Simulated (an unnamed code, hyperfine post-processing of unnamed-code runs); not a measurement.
# Hyperfine shifts in Na2AlFeSi4O12 from spin-polarised DFT

How far does Fe shift the 23Na, 29Si and 27Al resonances of Na2AlFeSi4O12 at 298 K?

Program: the unnamed code. Level of theory: DFT, PBEsol+U, plane-wave PAW, default files (PAW set soft_2), collinear spin, scalar-relativistic. Results are calculated unless marked as measured.

## 1. Set-up

The structure is monoclinic, space group C2 (No. 5). Conventional cell: a = 9.669 Å, b = 8.785 Å, c = 5.335 Å, α = 90.00°, β = 107.82°, γ = 90.00°. Nearest to Fe lie 6 O at 1.94 to 2.13 Å. Nearest to Si lie 4 O at 1.61 to 1.66 Å. Nearest to Al lie 6 O at 1.88 to 2.04 Å. Nearest to Na lie 8 O at 2.40 to 2.89 Å. Nearest to Na lie 8 O at 2.41 to 2.85 Å. Farther neighbours and most contacts between anions are not listed.

The cell is a computed entry of the Materials Project; it need not be the form that is stable at ambient conditions. The atoms were relaxed beforehand at this level of theory at fixed cell, with all moments parallel.

## 2. The ferromagnetic state

With all Fe moments parallel, the spin density at each nucleus is that of the fully magnetised paramagnet. A Hubbard U holds the open shell closer to the ion than the plain functional does, which changes how much spin reaches the ligands.

Input file input.yaml:

```yaml
crystal:
  lattice:
    - [4.834624, -4.392424, 0.0]
    - [4.834624, 4.392424, 0.0]
    - [-1.632341, 0.0, 5.079076]
  atoms:
    - { symbol: Fe, position: [0.9001987032, 0.0998012968, 0.0], spin: 5.0 }
    - { symbol: Si, position: [0.376727255, 0.1982239758, 0.9744454027] }
    - { symbol: Si, position: [0.8017760242, 0.623272745, 0.0255545973] }
    - { symbol: Si, position: [0.6169156405, 0.8013601273, 0.5185315207] }
    - { symbol: Si, position: [0.1986398727, 0.3830843595, 0.4814684793] }
    - { symbol: Al, position: [0.0986495386, 0.9013504614, 0.5] }
    - { symbol: Na, position: [0.2971514034, 0.7028485966, 0.0] }
    - { symbol: Na, position: [0.7008281867, 0.2991718133, 0.5] }
    - { symbol: O, position: [0.3589954244, 0.3496073373, 0.7610749207] }
    - { symbol: O, position: [0.6503926627, 0.6410045756, 0.2389250793] }
    - { symbol: O, position: [0.6482294766, 0.6572598665, 0.7433334059] }
    - { symbol: O, position: [0.3427401335, 0.3517705234, 0.2566665941] }
    - { symbol: O, position: [0.6133035346, 0.0985441208, 0.0403127429] }
    - { symbol: O, position: [0.9014558792, 0.3866964654, 0.9596872571] }
    - { symbol: O, position: [0.3778594915, 0.8943392108, 0.4565024627] }
    - { symbol: O, position: [0.1056607892, 0.6221405085, 0.5434975373] }
    - { symbol: O, position: [0.1881952784, 0.0298977734, 0.8664884501] }
    - { symbol: O, position: [0.9701022266, 0.8118047216, 0.1335115499] }
    - { symbol: O, position: [0.8135712256, 0.9613927465, 0.6059490323] }
    - { symbol: O, position: [0.0386072535, 0.1864287744, 0.3940509677] }
magnetization:
  spin_polarized: true
kpoints:
  mp_grid: { grid: [3, 3, 4] }
scf:
  lower_state_search: "off"
  occupations: { method: fermi_dirac, width: 0.02 }
hamiltonian:
  xc: pbesol
  hubbard: [{ species: Fe, l: d, u_eff: 4 }]
output:
  efg:
    contact_densities: true
    quadrupole_moments_barn: { Al: 0.1466, Na: 0.104, O: -0.02558 }
  forces: false
  write_density: true
  write_potential: true
  elf: true
  volumetric_format: npy
```

Run with:

```sh
$ dft run input.yaml --threads 4 --pin off --max-ram 16384MiB --backend cpu --events-out ev --progress --plain --runs-dir out
```

Numbers of over 12 decimals in the logs are rounded to 6 here.

The log of the run:

```text
[a pick of lines, long numbers rounded; other set-up, energy and force rows are left out]
Functional definition: PBEsol
Crystal: 20 atoms, lattice volume = 215.716 Å³
Basis set: ecut = 420 eV, 4221 PW (Γ)
Symmetry: 2 space group operations
Magnetic group: BNS 5.13 (UNI 20), of the structure as read, at distance tolerance 6.0e-5 Å
k-points: 14 of 36 (time reversal used)
Functional: x = pbesol(κ = 0.804, μ = 0.123457), c = pbesol(β = 0.046)
SCF iter   1: F=—  HF=-17168.822419 eV  |F-HF|=—  |Δ(HF+E_count)|=         —  Δρ=1.46e-1 (↑4.85e-2 ↓1.46e-1)  dr2=7.92e1  dr2_m=8.29e0  M=3.745 μB ∫|m|=3.805 μB  β_m=0.30  ethr=3.10e-3  ⟨swp⟩=6.3  Hψ=9948  notcnv=0  defer=26
preconditioner: auto → Kerker (q_TF=auto, 2.491 Å⁻¹)  [metal: Δε(μ)=0.002 eV  Ē_g=18.076 eV  σ=0.020 eV  W_gap=0.02  n_scr=58 (ndim 8)  ℏωp=26.9 eV  f_vac=0.000  D(μ)=19.87/eV (n_scr^D=242)]
SCF iter   2: F=—  HF=-17164.094235 eV  |F-HF|=—  |Δ(HF+E_count)|=    4.73e0  Δρ=5.07e-2 (↑3.83e-2 ↓5.07e-2)  dr2=1.41e1  dr2_m=4.65e-1  M=5.000 μB ∫|m|=5.007 μB  β_m=1.00  ethr=3.10e-3  ⟨swp⟩=3.5  Hψ=5212  notcnv=0  defer=427
preconditioner: auto → Resta (q_TF=auto, 2.491 Å⁻¹)  ε∞=3.2  [insulator: Δε(μ)=2.626 eV  Ē_g=17.932 eV  σ=0.020 eV  W_gap=1.00  n_scr=58 (ndim 8)  ℏωp=26.9 eV  f_vac=0.000  D(μ)=0.00/eV (n_scr^D=0)  ε∞_Penn≈3.2]
SCF iter   3: F=—  HF=-17161.235922 eV  |F-HF|=—  |Δ(HF+E_count)|=    2.86e0  Δρ=2.37e-2 (↑2.37e-2 ↓2.28e-2)  dr2=4.53e0  dr2_m=1.07e-2  M=5.000 μB ∫|m|=5.012 μB  β_m=0.30  ethr=3.10e-3  ⟨swp⟩=2.6  Hψ=4530  notcnv=0  defer=447
SCF iter   4: F=—  HF=-17160.598802 eV  |F-HF|=—  |Δ(HF+E_count)|=   6.37e-1  Δρ=1.98e-2 (↑1.20e-2 ↓1.98e-2)  dr2=1.64e0  dr2_m=8.10e-2  M=5.000 μB ∫|m|=5.013 μB  β_m=0.30  ethr=3.10e-3  ⟨swp⟩=2.5  Hψ=4454  notcnv=0  defer=472
SCF iter   5: F=—  HF=-17160.483105 eV  |F-HF|=—  |Δ(HF+E_count)|=   1.16e-1  Δρ=1.18e-2 (↑6.60e-3 ↓1.18e-2)  dr2=5.99e-1  dr2_m=1.98e-2  M=5.000 μB ∫|m|=5.021 μB  β_m=1.00  ethr=1.31e-3  ⟨swp⟩=2.7  Hψ=4263  notcnv=0  defer=479
SCF iter   6: F=—  HF=-17160.411275 eV  |F-HF|=—  |Δ(HF+E_count)|=   7.18e-2  Δρ=4.00e-3 (↑4.00e-3 ↓3.08e-3)  dr2=1.03e-1  dr2_m=1.65e-3  M=5.000 μB ∫|m|=5.020 μB  β_m=0.30  ethr=4.79e-4  ⟨swp⟩=2.1  Hψ=3797  notcnv=0  defer=477
SCF iter   7: F=—  HF=-17160.438095 eV  |F-HF|=—  |Δ(HF+E_count)|=   2.68e-2  Δρ=2.26e-3 (↑2.26e-3 ↓1.55e-3)  dr2=2.28e-2  dr2_m=2.30e-3  M=5.000 μB ∫|m|=5.020 μB  β_m=0.30  ethr=8.26e-5  ⟨swp⟩=2.1  Hψ=3695  notcnv=0  defer=477
SCF iter   8: F=—  HF=-17160.454963 eV  |F-HF|=—  |Δ(HF+E_count)|=   1.69e-2  Δρ=1.47e-3 (↑1.47e-3 ↓1.32e-3)  dr2=7.24e-3  dr2_m=2.01e-3  M=5.000 μB ∫|m|=5.020 μB  β_m=0.58  ethr=1.82e-5  ⟨swp⟩=2.0  Hψ=2459  notcnv=0  defer=477
SCF iter   9: F=—  HF=-17160.475720 eV  |F-HF|=—  |Δ(HF+E_count)|=   2.08e-2  Δρ=8.75e-4 (↑7.43e-4 ↓8.75e-4)  dr2=4.99e-3  dr2_m=8.23e-5  M=5.000 μB ∫|m|=5.023 μB  β_m=0.53  ethr=5.79e-6  ⟨swp⟩=2.0  Hψ=4158  notcnv=0  defer=477
SCF iter  10: F=—  HF=-17160.475841 eV  |F-HF|=—  |Δ(HF+E_count)|=   1.21e-4  Δρ=4.62e-4 (↑1.81e-4 ↓4.62e-4)  dr2=6.93e-4  dr2_m=9.15e-5  M=5.000 μB ∫|m|=5.023 μB  β_m=0.64  ethr=3.99e-6  ⟨swp⟩=2.0  Hψ=3719  notcnv=0  defer=477
SCF iter  11: F=—  HF=-17160.475947 eV  |F-HF|=—  |Δ(HF+E_count)|=   1.06e-4  Δρ=1.58e-4 (↑1.37e-4 ↓1.58e-4)  dr2=1.46e-4  dr2_m=8.26e-6  M=5.000 μB ∫|m|=5.024 μB  β_m=0.64  ethr=5.55e-7  ⟨swp⟩=2.4  Hψ=3223  notcnv=0  defer=477
SCF iter  12: F=—  HF=-17160.475951 eV  |F-HF|=—  |Δ(HF+E_count)|=   3.83e-6  Δρ=5.49e-5 (↑2.56e-5 ↓5.49e-5)  dr2=1.15e-5  dr2_m=1.10e-6  M=5.000 μB ∫|m|=5.024 μB  β_m=0.81  ethr=1.17e-7  ⟨swp⟩=2.0  Hψ=3062  notcnv=0  defer=477
SCF iter  13: F=—  HF=-17160.475940 eV  |F-HF|=—  |Δ(HF+E_count)|=   1.08e-5  Δρ=2.75e-5 (↑1.59e-5 ↓2.75e-5)  dr2=3.44e-6  dr2_m=1.25e-7  M=5.000 μB ∫|m|=5.024 μB  β_m=0.82  ethr=9.23e-9  ⟨swp⟩=2.4  Hψ=3452  notcnv=0  defer=477
[...]
atom   9  O  V_zz =    +8.644767   η = 0.1714   by run symmetry: allowed   C_q = -5.3470 MHz
            electrostatic potential = -621.059853 V   contact ρ = 2140.560240 e/Å³   contact ρ_s (e/Å³): all electrons +0.025421, valence +0.036576
  atom  10  O  V_zz =    +8.644767   η = 0.1714   by run symmetry: allowed   C_q = -5.3470 MHz
            electrostatic potential = -621.059853 V   contact ρ = 2140.560240 e/Å³   contact ρ_s (e/Å³): all electrons +0.025421, valence +0.036576
  atom  11  O  V_zz =    +9.031168   η = 0.1448   by run symmetry: allowed   C_q = -5.5860 MHz
            electrostatic potential = -621.047990 V   contact ρ = 2140.383520 e/Å³   contact ρ_s (e/Å³): all electrons +0.028310, valence +0.034916
  atom  12  O  V_zz =    +9.031168   η = 0.1448   by run symmetry: allowed   C_q = -5.5860 MHz
            electrostatic potential = -621.047990 V   contact ρ = 2140.383520 e/Å³   contact ρ_s (e/Å³): all electrons +0.028310, valence +0.034916
  atom  13  O  V_zz =    +6.763012   η = 0.0696   by run symmetry: allowed   C_q = -4.1831 MHz
            electrostatic potential = -621.784385 V   contact ρ = 2142.021012 e/Å³   contact ρ_s (e/Å³): all electrons +0.841879, valence +1.041052
  atom  14  O  V_zz =    +6.763012   η = 0.0696   by run symmetry: allowed   C_q = -4.1831 MHz
            electrostatic potential = -621.784385 V   contact ρ = 2142.021012 e/Å³   contact ρ_s (e/Å³): all electrons +0.841879, valence +1.041052
  atom  15  O  V_zz =    +7.676986   η = 0.0352   by run symmetry: allowed   C_q = -4.7484 MHz
            electrostatic potential = -621.997258 V   contact ρ = 2141.114261 e/Å³   contact ρ_s (e/Å³): all electrons +0.022809, valence +0.032707
  atom  16  O  V_zz =    +7.676986   η = 0.0352   by run symmetry: allowed   C_q = -4.7484 MHz
            electrostatic potential = -621.997258 V   contact ρ = 2141.114261 e/Å³   contact ρ_s (e/Å³): all electrons +0.022809, valence +0.032707
  atom  17  O  V_zz =    +5.359996   η = 0.9593   by run symmetry: allowed   C_q = -3.3153 MHz
            electrostatic potential = -621.298949 V   contact ρ = 2141.567797 e/Å³   contact ρ_s (e/Å³): all electrons +0.490825, valence +0.592653
  atom  18  O  V_zz =    +5.359996   η = 0.9593   by run symmetry: allowed   C_q = -3.3153 MHz
            electrostatic potential = -621.298949 V   contact ρ = 2141.567797 e/Å³   contact ρ_s (e/Å³): all electrons +0.490825, valence +0.592653
  atom  19  O  V_zz =    -5.282415   η = 0.9677   by run symmetry: allowed   C_q = +3.2673 MHz
            electrostatic potential = -621.327672 V   contact ρ = 2141.844248 e/Å³   contact ρ_s (e/Å³): all electrons +0.535023, valence +0.670638
  atom  20  O  V_zz =    -5.282415   η = 0.9677   by run symmetry: allowed   C_q = +3.2673 MHz
            electrostatic potential = -621.327672 V   contact ρ = 2141.844248 e/Å³   contact ρ_s (e/Å³): all electrons +0.535023, valence +0.670638
--- Band table (eV; the first three rows and the last of 28) ---
  k-point 0 ↑: bands = ["-85.0054", "-51.1237", "-51.0747", "-51.0669", "-43.0568", "-42.9214", "-15.1905", "-15.1801", "-15.1700", "-15.0622", "-15.0456", "-15.0441", "-13.9866", "-13.5552", "-12.3143", "-12.2887", "-12.2587", "-12.2214", "-11.9967", "-11.6862", "-11.4913", "-11.4258", "-11.2328", "-11.0950", "-3.0486", "-3.0138", "-1.7836", "-1.4636", "-1.1896", "-0.9319", "-0.8458", "-0.5776", "-0.2536", "0.0739", [...]
  k-point 1 ↑: bands = ["-85.0054", "-51.1237", "-51.0747", "-51.0669", "-43.0568", "-42.9214", "-15.1908", "-15.1829", "-15.1687", "-15.0611", "-15.0511", "-15.0435", "-13.8105", "-13.4403", "-12.7566", "-12.6466", "-12.2219", "-12.0217", "-11.8123", "-11.6686", "-11.4517", "-11.4399", "-11.2199", "-11.1311", "-2.7722", "-2.6463", "-1.7350", "-1.5005", "-1.1754", "-1.0130", "-0.9383", "-0.7033", "-0.3386", "-0.1047" [...]
  k-point 2 ↑: bands = ["-85.0054", "-51.1237", "-51.0747", "-51.0669", "-43.0569", "-42.9214", "-15.1925", "-15.1838", "-15.1674", "-15.0599", "-15.0560", "-15.0430", "-13.3610", "-13.3467", "-13.1185", "-13.0886", "-12.1194", "-12.0362", "-11.7212", "-11.6685", "-11.4603", "-11.3929", "-11.2045", "-11.1719", "-2.3171", "-1.9613", "-1.9131", "-1.7956", "-1.1108", "-1.0193", "-1.0120", "-0.8060", "-0.7821", "0.0018", [...]
  k-point 13 ↓: bands = ["-80.0150", "-46.2251", "-46.2019", "-46.2013", "-43.0568", "-42.9212", "-15.1941", "-15.1820", "-15.1729", "-15.0633", "-15.0511", "-15.0476", "-13.2157", "-13.2007", "-13.1329", "-13.0965", "-12.0627", "-11.9671", "-11.6104", "-11.6007", "-11.2699", "-11.2567", "-11.0862", "-11.0204", "-1.9005", "-1.7309", "-1.5716", "-1.5255", "-0.2852", "0.0585", "0.3386", "0.5232", "0.9494", "0.9614", "1 [...]
Occupation matrices written to <dir>
[key lines of the parts left out:]
SCF converged after 15 iterations
Magnetization: 5.0000 μB (65.0000 up, 60.0000 down)
Free energy (F): -17160.475940 eV
Fermi energy:    6.777792 eV
```

Wall time 24 s (4 threads of AMD EPYC 7R13 (Zen 3), shared host); peak memory 1.1 GiB.

The cell holds 5.00 μB on 1 Fe, so S = 2.50. The contact field is B = (2μ₀/3) μB ρ_s, 7.769 T for 1 e/Å³, and A_iso = γB/(2πS) sums over all ions. The valence part leaves out the polarisation of the shells that the files keep in the core (H has none; for Li and Na most or all inner electrons count as valence):

```tsv
site	atom	atoms in cell	links to Fe	field (T)	valence part (T)	A_iso (MHz)
Na(1)	7	1	1 Fe through links of 101° (2)	0.0348	0.0350	0.157
Na(2)	8	1	2 Fe through links of 91° (4)	0.0657	0.0635	0.296
Si(1)	2	2	2 Fe through links of 120° (1) and 146° (1)	1.86	1.88	-6.28
Si(2)	4	2	1 Fe through links of 117° (1)	0.245	0.254	-0.829
Al	6	1	2 Fe through links of 102 to 103° (4)	0.0104	0.0116	0.0462
O(1)	9	2	no Fe within 3.2 Å	0.198	0.284	-0.456
O(2)	11	2	no Fe within 3.2 Å	0.220	0.271	-0.508
O(3)	13	2	bonded to 1 Fe at 1.94 Å	6.54	8.09	-15.1
O(4)	15	2	no Fe within 3.2 Å	0.177	0.254	-0.409
O(5)	17	2	bonded to 1 Fe at 2.13 Å	3.81	4.60	-8.81
O(6)	19	2	bonded to 1 Fe at 2.06 Å	4.16	5.21	-9.60
```

Spin density in the ab plane of the conventional cell at fractional z = 0.481, with atoms of Si and Al and Na and O within 0.2 Å of it.

Values in e/Å³, 13 rows by 16 columns, each cell a mean:
```
0.000 0.001 0.002 0.001 0.000 0.000 0.000 0.000 0.000 0.000 0.000 0.000 0.001 0.002 0.002 0.000
0.000 0.000 0.000 0.000 0.000 0.000 0.000 0.000 0.000 0.000 0.000 0.000 0.000 0.000 0.000 0.000
0.000 0.002 0.006 0.001 0.000 0.000 0.000 0.000 0.000 0.000 0.000 0.000 0.001 0.005 0.003 0.000
0.000 0.002 0.004 0.001 0.000 0.001 0.001 0.000 0.000 0.000 0.001 0.000 0.000 0.004 0.002 0.000
0.000 0.000 0.000 0.000 0.003 0.008 0.007 0.001 0.001 0.008 0.011 0.003 0.000 0.000 0.000 0.000
0.000 0.000 0.000 0.001 0.008 0.026 0.020 0.002 0.001 0.025 0.051 0.009 0.001 0.000 0.000 0.000
0.000 0.000 0.000 0.000 0.003 0.007 0.005 0.001 0.000 0.004 0.009 0.004 0.001 0.000 0.000 0.000
0.000 0.000 0.000 0.000 0.000 0.000 0.000 0.000 0.000 0.000 0.000 0.000 0.000 0.000 0.000 0.000
0.000 0.000 0.000 0.000 0.000 0.001 0.000 0.000 0.000 0.000 0.001 0.000 0.000 0.000 0.000 0.000
0.000 0.000 0.000 0.000 0.001 0.008 0.004 0.000 0.000 0.003 0.008 0.001 0.000 0.000 0.000 0.000
0.000 0.002 0.003 0.001 0.000 0.001 0.000 0.000 0.000 0.000 0.001 0.000 0.001 0.002 0.002 0.000
0.001 0.021 0.037 0.006 0.001 0.000 0.000 0.000 0.000 0.000 0.000 0.001 0.006 0.020 0.016 0.002
0.001 0.013 0.030 0.008 0.001 0.000 0.000 0.000 0.000 0.000 0.000 0.000 0.006 0.017 0.012 0.001
```
Columns run along a (9.7 Å), rows up along b (8.8 Å), edges of the conventional cell, whose origin can differ from the input's. Atoms in or near the plane, at fractional coordinates: Si at (0.21, 0.59), Si at (0.71, 0.09), Si at (0.29, 0.09), Si at (0.79, 0.59), Al at (0.00, 0.90), Al at (0.50, 0.40), Na at (0.00, 0.30), Na at (0.50, 0.80), O at (0.14, 0.76), O at (0.64, 0.26).

No flip was run. Θ = 0 is used.

## 3. The ladder of functionals

Spin transfer to the ligands hangs on how far the functional delocalises the open shell, so other levels show how much the fields depend on it.

Contact fields (T) with all moments parallel; times on 4 threads of AMD EPYC 7R13 (Zen 3), shared host.

```tsv
level	moment (μB)	time	Na(1)	Na(2)	Si(1)	Si(2)	Al	O(1)
PBEsol +U Fe 4 eV	5.00	24 s	0.0348	0.0657	1.86	0.245	0.0104	0.198
PBEsol	5.00	17 s	0.0537	0.103	2.11	0.275	0.0203	0.257
LDA +U Fe 5.3 eV	5.00	24 s	0.0308	0.0756	1.70	0.198	-0.0163	0.170
```

## 4. Shifts at temperature

The shift is δ = B · g μB (S + 1) / (3 k_B (T − Θ)) with g = 2; at 298 K and Θ = 0 K one tesla gives 5260 ppm. The anisotropy is a sum over point dipoles on the Fe ions, scaled alike; on atoms bound to Fe, spin in their own p shell adds an anisotropy that this leaves out.

```tsv
site	nucleus	δ_iso (ppm)	reduced anisotropy (ppm)	asymmetry
Na(1)	23Na	183	918	0.66
Na(2)	23Na	346	1410	0.74
Si(1)	29Si	9760	2220	0.11
Si(2)	29Si	1290	1120	0.14
Al	27Al	55	1420	0.73
O(1)	17O	1040	745	0.32
O(2)	17O	1160	1170	0.25
O(3)	17O	34400	6890	0.06
O(4)	17O	932	880	0.40
O(5)	17O	20100	5030	0.11
O(6)	17O	21900	5690	0.10
```

The reduced anisotropy is δ_zz − δ_iso, with zz the principal value farthest from δ_iso. The Weiss constant adds its own doubt: exchange couplings from semilocal functionals with a U can miss even their sign, and a Θ lower by 100 K would lower every shift by 25 %.

23Na MAS at 2.35 T (26.5 MHz), 60 kHz, 298 K; contact and dipolar shift alone, no orbital or quadrupolar part; lines under 1.5 % of the strongest are left out. Lines of the NMR spectrum (strongest = 100):

```tsv
position (ppm)	label	intensity
-1920.1	Na(2) -1	3.1
182.9	Na(1) centre	100
345.6	Na(2) centre	96
2611.3	Na(2) +1	2.9
```

29Si MAS at 2.35 T (19.9 MHz), 60 kHz, 298 K; contact and dipolar shift alone, no orbital or quadrupolar part; lines under 1.5 % of the strongest are left out. NMR lines, with heights relative to the strongest:

```tsv
position (ppm)	label	intensity
1287.9	Si(2) centre	100
6740.5	Si(1) -1	3.9
9756.5	Si(1) centre	94
12772.4	Si(1) +1	3.1
```

## 5. What came out

* spin of Fe: 2.50
* 23Na contact shift at 298 K, Θ = 0 K: 183, 346 ppm
* 29Si contact shift at 298 K, Θ = 0 K: 9760, 1290 ppm
* 27Al contact shift at 298 K, Θ = 0 K: 55 ppm
* 17O contact shift at 298 K, Θ = 0 K: 1040, 1160, 34400, 932, 20100, 21900 ppm

**Reading.** At 298 K the Fe moments shift 23Na on Na(1) by 183 ppm, 23Na on Na(2) by 346 ppm, 29Si on Si(1) by 9760 ppm, 29Si on Si(2) by 1290 ppm, 27Al on Al by 55 ppm and 17O on O(1) by 1040 ppm, scaled with a pure Curie law. No Weiss constant was computed, so the shifts are given for a pure Curie law; each 30 K of Θ would move them by about 10 %. Over the levels shown that keep the moment, the field at Na(1) runs from 0.0308 T (LDA +U Fe 5.3 eV) to 0.0537 T (PBEsol); among the sites in the table it changes sign at Al. On Al the levels differ even in sign, so neither size nor sign of that shift is settled. 1 further run of this session (trial settings, or flips that did not finish) is not shown. All this holds only well above the ordering temperature and the strongest exchange, neither of which is computed. The orbital (chemical) shift and the pseudocontact shift from g anisotropy are not included. For anions bound to the magnetic ion the point-dipole anisotropy lacks the spin in their own p orbitals, and their lines are broad and relax fast. On O(1), O(4) and O(6) total and valence fields differ by over a quarter of the total (by up to 0.44 times the total); that core part hangs on the functional and on the program's treatment of the cores, and where it exceeds the total neither size nor sign of the shift is settled. The dipole sum is for a spherical crystallite; bulk susceptibility, which broadens real lines, and quadrupolar couplings are left out.

[Logs are printed without paths, hosts, clocks, repeated set-up lines and the standing remarks that a program may print on its own settings, such as how far it seeks lower states.]

[Hosts, paths, dates, database ids (printed as entryN), source tags and the programs' standing remarks are cut or masked in the printed files.]
